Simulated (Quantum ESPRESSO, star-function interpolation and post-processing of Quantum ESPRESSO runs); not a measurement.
# Conductivity per relaxation time and mobility of electrons in n-type BAs from the valley masses

Boron arsenide is valued for its high thermal conductivity, and a device that used it would also need to carry current. Before the scattering in a doped crystal is known, the bands already fix the conductivity per unit relaxation time, σ/τ. The question is which average of the unequal valley masses sets it, and what mobility follows once τ is chosen. The first attempt below contains an error in the choice of mass, which is found and corrected further on.

## From the Boltzmann equation to one valley

In a steady field F an electron obeys ħ dk/dt = −eF. Let f be the Fermi function and f + g the distribution in the field. With a constant relaxation time τ, and to first order in F,

−(e/ħ) F·∇ₖf = −g/τ

Since ∇ₖf = ħv ∂f/∂E, this gives

g = eτ (F·v) ∂f/∂E

The current density is −e Σ v g, where Σ denotes the sum over states per unit volume, both spins included. Hence

σ_ab = e²τ Σ v_a v_b (−∂f/∂E)

Now v_b ∂f/∂E = (1/ħ) ∂f/∂k_b. Writing the sum as an integral and integrating by parts gives

σ_ab = −(e²τ/ħ) ∫ [2d³k/(2π)³] v_a ∂f/∂k_b

σ_ab = (e²τ/ħ) ∫ [2d³k/(2π)³] f ∂v_a/∂k_b

The boundary term vanishes because the band is periodic in k. With v_a = (1/ħ) ∂E/∂k_a,

σ_ab = e²τ Σ f (1/ħ²) ∂²E/∂k_a∂k_b

The next approximation is a parabolic valley. With q measured from the minimum along the principal axes,

E = E_c + (ħ²/2)(q₁²/m₁ + q₂²/m₂ + q₃²/m₃)

The second derivatives are constants and leave the sum. What remains, Σ f, is the density of electrons in the valley:

σ_ii = n_valley e²τ/m_i

This holds at any degeneracy, so the temperature enters only through how the electrons are shared among valleys.

## Data

The conduction minimum lies on the line from Γ to X, inside the zone, so there are six whole ellipsoids. The starting structure for the calculations came from the Crystallography Open Database.

| quantity | symbol | value | unit | origin |
| --- | --- | --- | --- | --- |
| temperature | T | 600 | K | chosen condition |
| electron density | n | 1.00×10²⁰ | cm⁻³ | chosen condition |
| relaxation time | τ | 50 | fs | chosen condition |
| longitudinal mass of the conduction valley at the point 0.80 of the way from Γ to X | m_l | 1.10 | m₀ | computed [1] |
| transverse mass (twofold) of the conduction valley at the point 0.80 of the way from Γ to X | m_t | 0.216 | m₀ | computed [1] |
| number of equivalent valleys | g | 6 | – | computed [1] |
| non-parabolicity α of E(1 + αE) = ħ²k²/2m, from the computed band at two small steps from the extremum, mean over the light directions, conduction valley (context) | α | 0.29 | 1/eV | computed [1] |
| fundamental gap, indirect, from the Γ point to the point 0.80 of the way from Γ to X (context) | E_g | 1.21 | eV | computed [1] |
| measured gap of the crystal, as context (indirect gap from Tauc plot of optical absorption) | E_g^exp | 1.82 | eV | measured [2] |

[1] Computed: Quantum ESPRESSO 7.5, DFT PBE, scalar-relativistic, plane waves, PseudoDojo norm-conserving pseudopotentials, table sr-pbe-0.4.1-standard.

[2] Measured: "Photoluminescence mapping and time-domain thermo-photoluminescence for rapid imaging and measurement of thermal conductivity of boron arsenide" (2019, arXiv:1910.07149); 300 K; UV-visible absorption, indirect Tauc plot; three thin as-grown single crystals with the same absorption edge; Extrapolated from an indirect Tauc plot at room temperature; samples show defect-related sub-gap absorption tails; phonon and exciton energies not separated; not quite like for like: wide_or_extrapolated_fit.

Constants: m_0 = 9.1094×10⁻³¹ kg; e = 1.6022×10⁻¹⁹ C.

## First attempt: one mass for all six valleys

To treat the six valleys together, replace them by a single isotropic valley with the same density of states. The density-of-states mass of one ellipsoid is

m_d = (m_l m_t²)^(1/3) = (1.10 × 0.216²)^(1/3) m₀ = 0.372 m₀

The density of states varies as the mass to the power 3/2, so g valleys correspond to a mass g^(2/3) m_d.

For a free-electron mass, with 10⁶ cm³ in 1 m³,

ne²/m₀ = (1.000×10²⁰ × 10⁶ m⁻³) × (1.6022×10⁻¹⁹ C)² / (9.1094×10⁻³¹ kg) = 2.818×10¹⁸ 1/(Ω m s)

Dividing by the all-valley mass in units of m₀ gives

σ̄/τ = 2.818×10¹⁸ / (6^(2/3) × 0.372) = 2.29×10¹⁸ 1/(Ω m s)

## A check on the number of valleys

Keep the total density fixed and imagine the same electrons placed in one valley instead of six. The last formula would then raise the mean conductivity by a factor 6^(2/3). Yet the one-valley result is linear in n_valley, so dividing the electrons among equivalent valleys cannot change the mean of the diagonal.

The mass itself is also suspect. It is about 1.2 m₀, heavier than the heaviest principal mass, although no electron in these valleys responds to a field with more inertia than m_l.

The fault is the use of a mass that counts states where one that describes acceleration is needed. The number of valleys helps to fix the Fermi level at a given density, but it does not slow the electrons.

## The mended average

Each of the six valleys holds n/6 electrons. For a field along x, two valleys present m_l and four present m_t:

σ_xx = e²τ (n/6)(2/m_l + 4/m_t) = ne²τ × (1/3)(1/m_l + 2/m_t)

The y and z directions give the same sum, so the conductivity is isotropic. The required mass is the harmonic mean:

1/m_c = (1/3)(1/m_l + 2/m_t)

m_c = 3/(1/1.10 + 2/0.216) m₀ = 0.295 m₀

The corrected conductivity per relaxation time is

σ̄/τ = ne²/m_c = 2.818×10¹⁸ / 0.295 = 9.55×10¹⁸ 1/(Ω m s)

For τ = 50 fs = 50×10⁻¹⁵ s, and with 10⁴ cm² in 1 m², the mobility is

μ = eτ/m_c = (8.011×10⁻³³ C s) / (2.687×10⁻³¹ kg) × 10⁴ = 298 cm²/(V s)

The resistivity, with 100 cm in 1 m, is

ρ = 100 / (9.55×10¹⁸ × 50×10⁻¹⁵) = 2.09×10⁻⁴ Ω cm

## Against the full bands

The reference is a calculation, not a measurement. It is taken at the same temperature and electron density, with the same density functional and a constant relaxation time, but replaces the parabolic valleys by the interpolated full bands.

| quantity | estimate | reference | unit | estimate less reference |
| --- | --- | --- | --- | --- |
| mean of the diagonal of σ/τ | 9.55×10¹⁸ | 8.19×10¹⁸ (a) | 1/(Ω m s) | +1.36×10¹⁸ (+16.6 %) |

(a) Full calculation: star-function interpolation and post-processing of Quantum ESPRESSO runs, DFT PBE, scalar-relativistic, plane waves, PseudoDojo norm-conserving pseudopotentials, table sr-pbe-0.4.1-standard.

The parabolic estimate is 16.6 % too high; put the other way, the full bands conduct about 14 % less. Non-parabolicity has the right sign, and its size can be estimated. Let γ be the parabolic kinetic energy. From E(1 + αE) = γ, with E measured from the band edge,

E ≈ γ − αγ²

Differentiating twice along principal axis i gives

(1/ħ²) ∂²E/∂q_i² ≈ (1/m_i)(1 − 2αγ − 4αγ_i)

where γ_i is the part of γ due to motion along that axis. On average γ_i = γ/3, so the inverse mass falls by the fraction (10/3)αγ. At 600 K the classical mean of γ is (3/2)k_BT, about 0.08 eV, and Fermi filling raises it somewhat. With α near 0.3 1/eV the loss is about 8 %, roughly half of what is needed.

The closeness of the minimum to X may add to this. Neighbouring valleys join there over a barrier, and at its top the curvature along the axis is negative. Electrons that reach this region weaken the longitudinal response. That response provides only about 9 % of the sum of inverse masses, so more than half of it would have to be lost for this cause alone to supply the remainder. The comparison does not settle how the remainder is made up.

The reference has an uncertainty of its own: its bands were computed on a 10 × 10 × 10 mesh and interpolated to 60 × 60 × 60 points. An error in the interpolated curvature could have either sign.

## What the miss says about BAs

The light transverse masses decide the conductivity: a 10 % change in m_t moves it by about 9 %, the same change in m_l by only about 1 %. The sign of the miss is what one expects if at 600 K the electrons already occupy states where the band has departed from its edge curvature. With the full bands, the mobility at the same τ would be lower by about one seventh.

The agreement does not test the masses, which both calculations take from the same functional. The computed gap is 0.61 eV below the value extrapolated from room-temperature absorption, but this gap is indirect and does not set the valley masses directly. They depend on energy separations at the same k, both from the valence bands, which there lie much farther below the valley than the indirect gap, and from the other conduction bands. The gap error therefore cannot simply be carried over to them.

The mobility is also no prediction for a doped crystal. It is proportional to the chosen τ, whereas real scattering depends on energy and direction. Inactive dopants, band tails and gap narrowing lie outside both calculations.

Measured cost of this study's runs, whether or not they are used above (Quantum ESPRESSO's pw.x, PBE, BAs, 2 atoms, cutoff 84 Ry), all on 4 MPI ranks of Intel Xeon Platinum 8375C at 2.90GHz (Ice Lake), shared host:

| run | k-mesh | dense mesh | runs | wall time |
| --- | --- | --- | --- | --- |
| cell relaxation | 8×8×8 | – | 1 | 19 s |
| relaxation of atoms | 8×8×8 | – | 2 | 9.1 to 9.2 s each |
| states at fixed density | 10×10×10 | 10×10×10 | 1 | 10 s |
| bands at fixed density | – | – | 1 | 13 s |

Each time is that of one step. Some steps read the files of earlier runs, which need not all be listed here.
